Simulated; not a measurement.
# Optical response of a layer of CdBr2 (model structure), part 2 of 2

Wanted: the polarisability per area and the absorbance of a CdBr2 (model structure) sheet. The structure is a model built here, which may or may not match a known phase.

DFT, PBE, plane-wave PAW, default files, scalar-relativistic, independent-particle optical response without local fields.

So far. Step 3 (Ground state and bands): There is a gap, 3.06 eV on the path, so no carriers' term is needed.

## Step 4: Spectrum

With the density converged, the vertical transitions are summed over the zone.

This step: DFT, PBE, plane-wave PAW, default files, scalar-relativistic, independent-particle optical response without local fields.

Input file input.yaml:

```yaml
crystal:
  lattice:
    - [4.2070660855, 0.0, 0.0]
    - [0.0, 4.2070660855, 0.0]
    - [0.0, 0.0, 18.22]
  atoms:
    - { symbol: Cd, position: [0.0, 0.0, 0.5] }
    - { symbol: Br, position: [0.5, 0.0, 0.4117358653] }
    - { symbol: Br, position: [0.0, 0.5, 0.5882641347] }
kpoints:
  mp_grid: { grid: [6, 6, 1] }
scf:
  occupations: { method: fixed }
hamiltonian:
  xc: pbe
  pseudopotentials: { kind: paw }
output:
  optics:
    e_range: [0, 12]
    de: 0.05
    sigma: 0.15
    nscf_kmesh: { grid: [12, 12, 1] }
    bands: { spectra_wanted_up_to: 12 }
```

Command:

```
dft run input.yaml --threads 4 --pin off --max-ram 8192MiB --backend cpu --events-out ev --progress --plain --runs-dir out
```

Numbers of over 12 decimals in the logs are rounded to 6 here.

Log:

```text
[...]
Crystal: 3 atoms, lattice volume = 322.483 Å³
Basis set: ecut = 420 eV, 6249 PW (Γ)
Bands: 21, of which v1, the nominal top of the filled ones, is band 17 counted from 1 (16 counted from 0)
Symmetry: 8 space group operations
[...]
k-points: 10 of 36
[...]
SCF iter   1: F=—  HF=-13823.400437 eV  |F-HF|=—  |Δ(HF+E_count)|=         —  Δρ=3.36e-4  dr2=9.30e-4  ethr=1.77e-3  ⟨swp⟩=6.4  Hψ=1039  notcnv=0  defer=17
[...]
SCF iter   9: F=-13823.402140 eV  HF=-13823.402140 eV  |F-HF|=1.82e-11  |Δ(HF+E_count)|=  3.64e-11  Δρ=9.62e-9  dr2=3.17e-13  ethr=1.00e-12  ⟨swp⟩=11.8  Hψ=1048  notcnv=0
SCF 1 converged in 9 iterations: F = -13823.402140 eV  dr2 = 3.17e-13
[...]
output.optics: what the bands over the 53 summed would add to eps1, eps2 and the energy-loss function is held between a lower and an upper bound (9 Lanczos steps). eps1, eps2 and their loss function (loss_summed_bands) are given on every row as the summed bands alone make them. Along an axis, on a row where the two bounds hold the loss function to about 1 % of the greater of itself and 0.5 % of |1/eps|, its cell (loss_completed) is given, with the completed eps1 and eps2 that it is formed of (a cell that is left empty reads nan in the table and null in the record). The two bounds hold it so along every axis on all 241 rows up to 12.000 eV. [rest of the remark cut]
SCF converged after 9 iterations
Free energy (F): -13823.402140 eV
[...]
Internal energy: -13823.402140 eV  (E = F + TS)
E sigma→0 (E₀):  -13823.402140 eV
Fermi energy:    -4.171258 eV
[...]
--- Band table (eV; the first three rows and the last of 10) ---
  k-point 0: bands = [... 13 lower, -5.0945, -4.6557, -4.1836, -4.1836, -1.1109, 1.0341, 2.6847, 2.8274]
  k-point 1: bands = [... 13 lower, -5.0299, -4.7036, -4.4174, -4.1777, -0.7469, 1.5804, 2.6958, 2.9607]
  k-point 2: bands = [... 13 lower, -4.9490, -4.8924, -4.6469, -4.1713, -0.3334, 2.3143, 2.8545, 3.5005]
  k-point 9: bands = [... 13 lower, -5.2866, -5.2866, -5.1254, -4.8883, 0.7105, 1.8685, 1.8685, 4.4687]
```

The job ended after 25 s (4 threads of Intel Xeon Platinum 8259CL at 2.50GHz (Skylake/Cascade Lake), shared host; peak memory 1.2 GiB; 95 s of CPU time).

Read-outs, printed or worked out from the files:

```
static polarisability along x                         : 1.370 Å
onset (0.5 % absorbance, or the direct gap if higher) : 3.073 eV
strongest absorbance peak                             : 9.346 eV
peak absorbance                                       : 13.91 %
least direct gap on the mesh                          : 3.073 eV
bands summed                                          : 53
spectra valid up to                                   : 16.72 eV
program's estimate of the k-sum error in Im epsilon   : 0.05 %
electrons in the f-sum                                : 15.94
```

The absorbance of the free sheet, E ∥ x or y has structure finer than the step of the table below, so its rows give means over 0.5 eV, whole bins alone (the curve runs from 0 to 12 eV). Peaks (eV: height): 4.60: 7.91, 7.40: 10.6, 8.05: 9.65, 9.35: 13.9.

Table of absorbance of the free sheet, E ∥ x or y by photon energy; means over each step:

```tsv
photon energy (eV)	absorbance of the free sheet, E ∥ x or y (%)
2.5	1.1e-4
3.0	0.522
3.5	1.46
4.0	2.02
4.5	5.72
5.0	4.20
5.5	3.22
6.0	4.15
6.5	3.95
7.0	7.77
7.5	9.15
8.0	9.26
8.5	6.67
9.0	9.94
9.5	12.6
10.0	9.39
10.5	6.53
11.0	6.12
11.5	6.87
```

The Im polarisability per area, E ∥ x or y has structure finer than the step of the table below, so its rows give means over 0.5 eV, whole bins alone (the curve runs from 0 to 12 eV). Peaks (eV: height): 4.60: 2.94, 7.40: 2.52, 8.00: 2.10, 9.35: 2.73.

Im polarisability per area, E ∥ x or y against photon energy; means over each step:

```tsv
photon energy (eV)	Im polarisability per area, E ∥ x or y (Å)
2.5	6.5e-5
3.0	0.265
3.5	0.664
4.0	0.806
4.5	2.12
5.0	1.39
5.5	0.951
6.0	1.13
6.5	0.995
7.0	1.89
7.5	2.12
8.0	2.01
8.5	1.33
9.0	1.94
9.5	2.39
10.0	1.64
10.5	1.05
11.0	0.932
11.5	1.01
```

The Re polarisability per area, E ∥ x or y by photon energy:

photon energy (eV), Re polarisability per area, E ∥ x or y (Å) and a bar from the least value:
```
     0.00       1.37 ###################
     0.25       1.37 ###################
     0.50       1.38 ####################
     0.75       1.39 ####################
     1.00       1.41 ####################
     1.25       1.43 ####################
     1.50       1.46 ####################
     1.75       1.50 #####################
     2.00       1.55 #####################
     2.25       1.62 ######################
     2.50       1.72 ######################
     2.75       1.88 ########################
     3.00       2.24 ###########################
     3.25       2.08 #########################
     3.50       1.92 ########################
     3.75       1.98 #########################
     4.00       2.20 ##########################
     4.25       2.40 ############################
     4.50       2.61 ##############################
     4.75       0.51 ############
     5.00       0.56 #############
     5.25       0.83 ###############
     5.50       1.07 #################
     5.75       1.18 ##################
     6.00       1.24 ##################
     6.25       1.00 ################
     6.50       1.44 ####################
     6.75       1.77 #######################
     7.00       1.69 ######################
     7.25       1.22 ##################
     7.50       0.29 ##########
     7.75       0.67 ##############
     8.00       0.43 ###########
     8.25      -0.05 #######
     8.50       0.02 ########
     8.75       0.77 ##############
     9.00       0.92 ################
     9.25       0.42 ###########
     9.50      -0.58 ###
     9.75      -0.74 ##
    10.00      -0.87 
    10.25      -0.92 
    10.50      -0.80 #
    10.75      -0.59 ###
    11.00      -0.48 ####
    11.25      -0.45 ####
    11.50      -0.49 ####
    11.75      -0.69 ##
    12.00      -0.69 ##
```

## Step 5: Static response with local fields

A static field by perturbation theory: the induced potential is included, and the Born charges come with it.

This step: DFT, PBE, plane-wave PAW, default files, scalar-relativistic, static field response by perturbation theory with local fields.

input.yaml, the sections that differ from step 4:

```yaml
crystal:
  lattice:
    - [4.2070660855, 0.0, 0.0]
    - [0.0, 4.2070660855, 0.0]
    - [0.0, 0.0, 18.22]
  atoms:
    - { symbol: Cd, position: [0.0, 0.0, 0.5] }
    - { symbol: Br, position: [0.5, 0.0, 0.4117358653] }
    - { symbol: Br, position: [0.0, 0.5, 0.5882641347] }
  periodic: [true, true, false]
dielectric: {}
# kpoints, scf, hamiltonian: as in step 4
# output: removed
```

Log:

```text
[...]
Warning: crystal.symmetry: narrowed to the stabiliser of the run's FFT grids — unitary ops 8 → 4. A dielectric: run reduces its k-points by its symmetry operations and, unless it solves one direction alone, fills in the field directions that it does not solve by them, which is exact only for operations that map its FFT grids onto themselves: under any other, a row that it fills in would bear another direction's share of the grids' error, or an atom's Born charges a like atom's. Excluded: 4 operations. The run can therefore solve more perturbations, solve them on more k-points, or both, and cost more. [rest of the remark cut]
[...]
Crystal: 3 atoms, lattice volume = 535.101 Å³
Basis set: ecut = 420 eV, 10337 PW (Γ), exchange–correlation on 60×60×432 points (8 copies of the dense FFT grid, shifted against one another)
Bands: 21, of which v1, the nominal top of the filled ones, is band 17 counted from 1 (16 counted from 0)
Symmetry: 8 space group operations
k-points: 20 of 36 (irreducible under 1 space group operation, time reversal used)
[...]
SCF iter   1: F=—  HF=-13823.399653 eV  |F-HF|=—  |Δ(HF+E_count)|=         —  Δρ=3.10e-4  dr2=1.21e-3  ethr=1.77e-3  ⟨swp⟩=8.0  Hψ=2263  notcnv=0  defer=38
[...]
SCF iter   8: F=-13823.401832 eV  HF=-13823.401832 eV  |F-HF|=4.37e-11  |Δ(HF+E_count)|=   3.18e-9  Δρ=1.24e-7  dr2=8.00e-11  ethr=1.00e-12  ⟨swp⟩=17.8  Hψ=3207  notcnv=0
SCF 1 converged in 8 iterations: F = -13823.401832 eV  dr2 = 8.00e-11
[...]
DFPT response loops at Γ: preconditioner auto → none (the input reference at scf.mixing.eps_inf says where Resta's filter doesn't serve); β = 0.50; Broyden in place of MSR1
── the response to a field inside a basis, on 8×8×1 k-points: an SCF that follows is theirs, and a resumed run solves both again ──
Bands: 18, of which v1, the nominal top of the filled ones, is band 17 counted from 1 (16 counted from 0)
k-points: 16 of 64 (irreducible under 4 space group operations)
[...]
Eigensolver: Dense (16 Hₖ)
SCF iter   1: F=—  HF=-13823.397130 eV  |F-HF|=—  |Δ(HF+E_count)|=         —  Δρ=7.41e-5  dr2=5.31e-6  ethr=1.00e-1
[...]
SCF iter   4: F=-13823.397137 eV  HF=-13823.397137 eV  |F-HF|=2.21e-9  |Δ(HF+E_count)|=   3.57e-8  Δρ=1.17e-6  dr2=5.35e-9  ethr=7.54e-10
SCF 1 converged in 4 iterations: F = -13823.397137 eV  dr2 = 5.35e-9
[...]
SCF converged after 8 iterations
Free energy (F): -13823.401832 eV
[...]
Internal energy: -13823.401832 eV  (E = F + TS)
E sigma→0 (E₀):  -13823.401832 eV
Fermi energy:    -7.225641 eV
[...]
--- Band table (eV; the first three rows and the last of 20) ---
  k-point 0: bands = [... 13 lower, -8.1489, -7.7100, -7.2379, -7.2379, -4.1653, -2.0204, -0.3072, -0.2968]
  k-point 1: bands = [... 13 lower, -8.0843, -7.7579, -7.4718, -7.2321, -3.8013, -1.4743 (-1.4743°), -0.3539, -0.0912]
  k-point 2: bands = [... 13 lower, -8.0034, -7.9468, -7.7013, -7.2256, -3.3878, -0.7406 (-0.7406°), -0.1998, 0.4731]
  k-point 19: bands = [... 13 lower, -8.3410, -8.3410, -8.1798, -7.9427, -2.3439, -1.1859, -1.1859, 1.4143]
  ° read free of the cell's end (the report's vacuum.weakly_bound_levels)
--- Dielectric response (ions clamped): 3 representative field directions + reference, inside a basis on a mesh of 64 k-points (Σ response iterations 18) ---
  ε∞ (high-frequency dielectric tensor):
        1.497738     0.000000     0.000000
        0.000000     1.497738     0.000000
        0.000000     0.000000     1.142823
  α∞ (the layer's polarisability for a field applied outside it; Å, Gaussian; ε∞ is over the cell's 30.233 Å):
        1.197478     0.000000     0.000000
        0.000000     1.197478     0.000000
        0.000000     0.000000     0.343610
  Born effective charges Z* (e; rows j = field, columns β = displacement):
    site 0:
         2.34242    0.00000   -0.00000
         0.00000    2.34242    0.00000
         0.00000    0.00000    0.49490
    site 1:
        -1.81542    0.00000   -0.00000
         0.00000   -0.52700    0.00000
        -0.00000    0.00000   -0.24745
    site 2:
        -0.52700    0.00000    0.00000
         0.00000   -1.81542    0.00000
        -0.00000    0.00000   -0.24745
  Z* charge neutrality: 8.700e-4 e pre-enforcement
  solved inside a basis spanned on kpoints, on 8×8×1 k-points, its susceptibility summed on 10×10×1: ε∞ is read to err by 1.8e-3, Z* by 2.2e-2 e (field_mesh: kpoints solves on kpoints); Z* is corrected for what the basis lacks
```

Elapsed: 51 s, on 4 threads; peak memory 1.7 GiB.

Read-outs, printed or worked out from the files:

| Property | Result |
| --- | --- |
| static polarisability along x | 1.198 Å |

Polarisability per area with local fields (Å):

```
1.20 0.00 0.00
0.00 1.20 0.00
0.00 0.00 0.34
```

Diagonal elements. Born, by row:

```tsv
atom	Z*xx (e)	Z*yy (e)	Z*zz (e)
Cd1	2.342	2.342	0.495
Br2	-1.815	-0.527	-0.247
Br3	-0.527	-1.815	-0.247
```

The principal values of the polarisability per area with local fields are 0.34, 1.20 and 1.20 Å.

## Step 6: Summary of results

```yaml
gap_on_the_path: 3.06 eV
least_direct_gap_on_the_path: 3.07 eV
static_polarisability_along_x: 1.37 Å
onset_0p5_absorbance_or_the_direct_gap_if_higher: 3.07 eV
strongest_absorbance_peak: 9.35 eV
peak_absorbance: 13.9 %
static_polarisability_along_x_static_response_with_local_fields: 1.20 Å
```

In words: At this level (PBE, independent particles) the CdBr2 sheet has a static in-plane polarisability of 1.37 Å (1.20 Å with local fields) and absorbs 0.0 % of green light at normal incidence. The gap on the path, 3.06 eV, is indirect by a hair: the least direct gap lies 12 meV higher. Lines 0.15 eV wide carry a tail of absorption under the direct gap, past the threshold already at 3.03 eV. In the base run the highest peak of the absorbance is 13.9 % of normally incident light, at 9.35 eV (E ∥ x, up to 12 eV). With local fields and the functional's kernel the static response is 1.20 against 1.37 for independent particles (-13 %). In the base spectrum excitons and phonon-assisted transitions are missing, and so are local fields; PBE gaps are as a rule too small, which pulls the onset down and the polarisability up. In the base run ε includes the program's bounded estimate of what the bands above those summed add. In the base run the cell is 18.2 Å high, and the in-plane polarisability is (ε − 1) times that height over 4π; a run in another cell uses its own height.

[Logs are printed without paths, hosts, clocks, repeated set-up lines and the standing remarks that a program may print on its own settings, such as how far it seeks lower states.]

[Hosts, paths, dates, database ids (printed as entryN), source tags and the programs' standing remarks are cut or masked in the printed files.]
